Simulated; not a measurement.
# Si_Cd (+1) in a 54-atom cell of CdS (F-43m), part 2 of 2

How does the lattice of CdS (F-43m) respond to Si_Cd at charge +1, and which states lie at the filling edge? The model is a cell of 54 host atoms with 1 Cd taken out and 1 Si put in.

Plane-wave PAW DFT, r2SCAN; relaxation and single points of a defect supercell at fixed charge in a uniform background.

So far: Set-up; Relaxation, r2SCAN.

### 3. Levels and charges at this geometry

Level of this step: plane-wave PAW DFT, r2SCAN; single point of a charged defect supercell on the structure relaxed with r2SCAN; PAW set soft_1.

The relaxed structure is kept and the sampling changed to a 2×2×2 shifted mesh. This run also reports how far each state near the gap is spread, and the spin density at the nuclei.

The sampling is now a 2×2×2 shifted mesh.

qp1_M1.point/input.yaml reads:

```yaml
crystal:
  checkpoint: "../qp1_M1.relax.run"
  host: checkpoint
total_charge: 1
basis:
  ecutwfc: 500
  xc_grid: 2
hamiltonian:
  xc: r2scan
  pseudopotentials: { kind: paw, paw: { folder: soft_1 } }
kpoints:
  mp_grid: { grid: [2, 2, 2], shift: [0.5, 0.5, 0.5] }
magnetization:
  spin_polarized: true
  initial_magnetization: 1
  spin_locking: { lock_magnetization: hard }
scf:
  occupations: { method: fermi_dirac, width: 0.01 }
  max_iter: 60
output:
  forces: true
  eigenvalues: true
  charged_corrections:
    epsilon: 6.49
    static_epsilon: 10.34
    defect_position: [0.666667, 0.333333, 0.666667]
  eigenstates: { localisation: true }
  populations: true
  efg: {}
checkpoint:
  read: "../qp1_M1.relax.run"
  write: "../qp1_M1.point.run"
  compress: false
  write_wavefunctions: false
  write_every: 100000
```

The run is started by

```sh
$ dft run input.yaml --threads 4 --pin off --max-ram 15073MiB --backend cpu --events-out ev --progress --plain --runs-dir out
```

Numbers of over 12 decimals in the logs are rounded to 6 here.

The log of the run:

```text
[...]
crystal.checkpoint: the structure is that of <dir>, a `relax` run, at its step 7: its result, under r2scan at a charge of 1 e; 54 atoms read, 0 with a starting moment; crystal.structure_sha256 for this input is
Cd: output.efg is read without spin–orbit coupling, which moves field gradients at and beside such atoms by some per cent and up to a factor of two; PAW files take it under magnetization.noncollinear and magnetization.spin_orbit
[...]
Crystal: 54 atoms, lattice volume = 1371.338 Å³
Basis set: ecut = 500 eV, 34717 PW (Γ), exchange–correlation on 192×192×192 points (8 copies of the dense FFT grid, shifted against one another)
Bands: 412, of which v1, the nominal top of the filled ones, is band 343 counted from 1 (342 counted from 0)
Symmetry: 1 space group operations
[...]
k-points: 4 of 8 (time reversal used)
[...]
Stability of the state it starts from, as read at its close in the collinear treatment: not read, because the mixer in use, unlike msr1, does not test its closes by its own steps (another_mixer); its run was given moments
Starting moments: Σ|m| = 1 μB on 54 of 54 sites; this step starts from the density that it was given
[...]
SCF iter  11: F=-240119.329482 eV  HF=-240119.329482 eV  |F-HF|=2.36e-8  |Δ(HF+E_count)|=   1.54e-7  Δρ=8.27e-7 (↑8.27e-7 ↓7.62e-7)  dr2=3.11e-8  dr2_τ=5.16e-10  dr2_m=5.47e-10  M=1.000 μB ∫|m|=1.035 μB  ethr=1.22e-11  ⟨swp⟩=5.0  Hψ=11510  notcnv=0
SCF 1 converged in 11 iterations: F = -240119.329482 eV  dr2 = 3.11e-8
[...]
this state was not tested for a lower state beside it, because the mixer in use, unlike msr1, does not test its closes by its own steps (another_mixer; see scf.mixing.algorithm and scf.lower_state_search)
SCF converged after 11 iterations
Magnetization: 1.0000 μB (343.0000 up, 342.0000 down)
Absolute magnetization: 1.0443 μB (∫|ρ↑−ρ↓|, with the PAW one-centre terms)
[...]
Per-site moments (μB) at R_I (Å): [(0.00161028, 1.045065), (0.014714, 1.048494), (0.00156355, 1.040503), [... 51 left out ...]
Free energy (F): -240119.329482 eV
[...]
Internal energy: -240119.329482 eV  (E = F + TS)
E sigma→0 (E₀):  -240119.329482 eV
Entropy (-TS):   -0.000000 eV (-0.000 meV/atom)
Fermi energy:    8.338554 (↑ 8.817067, ↓ 7.075107) eV
[...]
--- Forces (eV/Å), atoms counted from 1 ---
  atom   1  Cd     0.02975305     0.01246160     0.02835814
  atom   2  S     -0.02783365    -0.03056239    -0.02398584
  [... 8 atoms left out ...]
  atom  11  Cd    -0.01361305     0.01686918     0.01842223
  [... 10 atoms left out ...]
  atom  22  S     -0.16949759    -0.15875507    -0.16227997
  [... 1 atom left out ...]
  atom  24  S      0.08544097     0.09274367    -0.06219848
  atom  25  Cd     0.01055897     0.03207216     0.02050965
  [... 2 atoms left out ...]
  atom  28  S      0.08909551    -0.06261403     0.09349443
  [... 6 atoms left out ...]
  atom  35  Cd     0.01087769     0.02041953     0.03194060
  [... 4 atoms left out ...]
  atom  40  S     -0.06549712     0.08939318     0.08563743
  [... 2 atoms left out ...]
  atom  43  Cd     0.01943934     0.01789384    -0.01226546
  [... 3 atoms left out ...]
  atom  47  Si    -0.00760365    -0.00574273    -0.00623863
  [... 5 atoms left out ...]
  atom  53  Cd     0.01889477    -0.01231590     0.01866841
  [... 1 atom left out ...]
  max |Σ_I F_I| component: 3.83e-3 eV/Å
--- PAW observables at the nuclei: V_zz in 10²¹ V/m², potentials from the cell's mean, atoms counted from 1 ---
  [... 20 lines on atoms farther from the defect left out ...]
  atom  11  Cd V_zz =    +7.827420   η = 0.3700   by run symmetry: allowed
            electrostatic potential = -7703.855504 V   contact ρ = 1092710.085115 e/Å³   contact ρ_s (e/Å³): all electrons +2.782033, valence +2.757533
  [... 20 lines on atoms farther from the defect left out ...]
  atom  22  S  V_zz =   +10.814495   η = 0.0019   by run symmetry: allowed
[...]
atom  24  S  V_zz =   +10.611027   η = 0.0195   by run symmetry: allowed
[...]
atom  25  Cd V_zz =    +8.634063   η = 0.3683   by run symmetry: allowed
[...]
atom  28  S  V_zz =   +10.606596   η = 0.0192   by run symmetry: allowed
[...]
atom  35  Cd V_zz =    +8.617894   η = 0.3683   by run symmetry: allowed
[...]
atom  40  S  V_zz =   +10.621430   η = 0.0212   by run symmetry: allowed
[...]
atom  43  Cd V_zz =    +7.808604   η = 0.3664   by run symmetry: allowed
[...]
atom  47  Si V_zz =    -0.079110   η = 0.0753   by run symmetry: allowed
[...]
atom  53  Cd V_zz =    +7.802419   η = 0.3670   by run symmetry: allowed
[...]
--- Charged-cell corrections in eV (Makov–Payne, q = +1.000 e, ε = 6.490 of the electrons, 10.340 with the ions) ---
[...]
E_corr1          = +0.288404  (monopole, q²α_M/2εL)
  F Makov-Payne    = n/a  (the rows are of the electrons' constant alone; dft place-levels tells what screens the charge)
[...]
--- Band table (eV; the first three rows and the last of 8) ---
[...]
[... further k-points left out ...]
--- Löwdin populations: 54 sites ---
  site symbol       q [e]    m [muB]
     0     Cd     18.7037     0.0072
     1      S      7.0922     0.0149
  [... 8 atoms left out ...]
    10     Cd     18.7324     0.0298
  [... 10 atoms left out ...]
    21      S      6.7108     0.0236
  [... 1 atom left out ...]
    23      S      6.7116     0.0207
    24     Cd     18.7300     0.0270
  [... 2 atoms left out ...]
    27      S      6.7115     0.0207
  [... 6 atoms left out ...]
    34     Cd     18.7300     0.0270
  [... 4 atoms left out ...]
    39      S      6.7115     0.0207
  [... 2 atoms left out ...]
    42     Cd     18.7325     0.0298
  [... 3 atoms left out ...]
    46     Si      3.3090     0.0723
  [... 5 atoms left out ...]
    52     Cd     18.7325     0.0298
  [... 1 atom left out ...]
  spilling = 0.007112 (of n_electrons = 685.000000)
```

Elapsed: 10 min, on 4 threads of Arm Neoverse V2, shared host; peak memory 13 GiB.

Reading the cycles: dr2 is the Hartree energy of the density residual (eV), the measure of convergence; HF is the Harris–Foulkes estimate of the energy, which meets the free energy F at convergence.

Under r2SCAN at a 2×2×2 shifted mesh the largest force component on this structure is 0.17 eV/Å, so it isn't at rest in these settings.

States next to the filling edge at the first k-point, on the run's own zero (eigenstates.tsv). The participation number counts the atoms that a state is spread over, of 54; bands count from 0.

```
spin  band  energy (eV)  occupation  participation  largest share on  share
down   336        5.653        1.00           29.6                S8   0.05
down   337        5.694        1.00           27.9               S14   0.08
down   338        5.776        1.00           33.0               S14   0.06
down   339        5.776        1.00           33.0               S14   0.06
down   340        6.115        1.00           29.6               S18   0.06
down   341        6.115        1.00           29.6                S8   0.07
down   342        8.028        0.00           48.6              Si47   0.03
down   343        9.035        0.00           36.8              Si47   0.08
down   344        9.370        0.00           31.9              Si47   0.09
down   345        9.391        0.00           25.9              Si47   0.08
down   346        9.392        0.00           25.8              Si47   0.08
  up   337        5.681        1.00           27.7               S14   0.08
  up   338        5.761        1.00           33.0               S14   0.06
  up   339        5.761        1.00           33.0               S14   0.06
  up   340        6.101        1.00           29.5               S18   0.06
  up   341        6.101        1.00           29.4                S8   0.07
  up   342        7.971        1.00           47.4              Si47   0.04
  up   343        8.975        0.00           36.5              Si47   0.08
  up   344        9.301        0.00           30.5              Si47   0.09
  up   345        9.320        0.00           25.3              Si47   0.09
  up   346        9.321        0.00           25.1              Si47   0.09
  up   347        9.539        0.00           38.7              Cd41   0.05
```

Valence electrons by atom (Löwdin), nearest atoms first, with the excess over far atoms of the same element, which can also hold differences between inequivalent host sites (the log counts sites from 0):

```
atom  distance from the centre (Å)  electrons  excess
Si47                          0.01      3.309       -
 S22                          2.17      6.711  -0.386
 S24                          2.18      6.712  -0.386
 S28                          2.18      6.712  -0.386
 S40                          2.19      6.712  -0.386
Cd43                          4.15     18.732   0.023
Cd53                          4.15     18.732   0.023
Cd11                          4.16     18.732   0.023
```

The atoms' spheres hold 0.48 of the 1 μB, none over 0.04 μB.

Contact couplings A = (2/3) μ0 ge μB gN μN ρs / (2S h), for each element's most abundant magnetic isotope:

| atom | isotope | distance from the centre (Å) | contact spin density (e/Å³) | A (MHz) |
| --- | --- | --- | --- | --- |
| Cd41 | 111Cd | 4.18 | 2.89 | -408.0 |
| Cd45 | 111Cd | 4.18 | 2.89 | -407.9 |
| Cd29 | 111Cd | 4.17 | 2.89 | -407.4 |
| Cd43 | 111Cd | 4.15 | 2.79 | -393.2 |
| Cd53 | 111Cd | 4.15 | 2.79 | -393.0 |
| Cd11 | 111Cd | 4.16 | 2.78 | -392.5 |
| Cd37 | 111Cd | 4.17 | 2.55 | -359.2 |
| Cd51 | 111Cd | 4.17 | 2.55 | -359.2 |
| Cd5 | 111Cd | 4.18 | 2.54 | -358.9 |
| Cd9 | 111Cd | 4.18 | 2.54 | -358.8 |

From the caveats of place-levels on the r2SCAN run of this state at a 2×2×2 shifted mesh, each cut to its opening words:

- charge +1 (1 μB): it parts from the run at its places by a charge that spreads by about 3 Å along one vector (1.8 Å or more is wide), by its potential at epsilon 6.49, taken for [...]
- charge +1 (1 μB): a band-filling correction moves a carrier to the host's band edge, which changes its energy by -0.320 eV
- charge +1 (1 μB): its alignment with the host at atomic sites is doubtful: the mean over the far sites moves by -0.0965 eV from their farther parts to their nearer, more than [...]
- charge +1 (1 μB): its moments are held at its close (magnetization.spin_locking), by a field of 0.310 eV a Bohr magneton, and its energy and levels are of the state that this [...]
- charge +1 (1 μB): flagged: stability check not made

### 4. What came out

```
charge                                                                 : +1
total moment                                                           : 1.00 μB, locked in the input
energy gained in the first finished relaxation of this state as set up : 1.72 eV, from the randomly displaced start
largest displacement from the ideal sites                              : 0.38 Å
neighbours of Si47                                                     : S 2.17, S 2.18, S 2.18, S 2.18, Cd 4.15, Cd 4.15, Cd 4.15, Cd 4.17, Cd 4.17, Cd 4.17, Cd 4.17, Cd 4.17, Cd 4.17, Cd 4.18 Å
move of Si47 off its site                                              : 0.01 Å
states at the filling edge                                             : highest filled above lowest empty
```

**Reading.** At charge +1 the cell relaxes by 1.72 eV from its start (a figure that depends in part on that start) in its first finished relaxation; after the last one (r2SCAN) atoms stand up to 0.38 Å from the ideal sites. place-levels (r2SCAN) holds charge +1 at 1 μB, and puts (+2/+1) at 1.56 eV (with band filling) (no change of the lowest state) and (+1/0) at 1.54 eV (with band filling) (no change of the lowest state) above the valence top, with a gap of 1.54 eV. The energy fell by 1.716 eV from the randomly displaced start; against the sites as typed, S22 ends farthest off, by 0.38 Å, once the mean shift is taken out. Against a neutral run at the same places, place-levels reads the difference in charge as wide (2.95 Å where it is widest against the cell, wide from 1.76 Å); the carrier so read can be that of either run. Under r2SCAN at a 2×2×2 shifted mesh, the highest filled level lies above the lowest empty one, over k-points or spin channels, under a smearing of 0.01 eV. Under r2SCAN at a 2×2×2 shifted mesh, the place-levels run that reads this state adds a band-filling term of -0.32 eV, which it does where it finds carriers beyond a band edge of the host. Under r2SCAN the spin or a carrier reads as spread out; as far as it is, those hyperfine couplings shrink as the cell grows and aren't those of a centre alone. What this leaves open: r2SCAN makes the gap too small and tends to spread out bound carriers; spin–orbit coupling, which can matter with heavy atoms, is left out; force components of up to 0.17 eV/Å remain in a run at the final settings.

[Logs are printed without paths, hosts, clocks, repeated set-up lines and the standing remarks that a program may print on its own settings, such as how far it seeks lower states.]

[Hosts, paths, dates, database ids (printed as entryN), source tags and the programs' standing remarks are cut or masked in the printed files.]

[A defect's name tells the site on which it was built; relaxed atoms can leave that site.]

[For some hosts the program warned that the k-mesh of the response run may be too coarse for force constants and the static dielectric constant; such warnings are not shown here.]
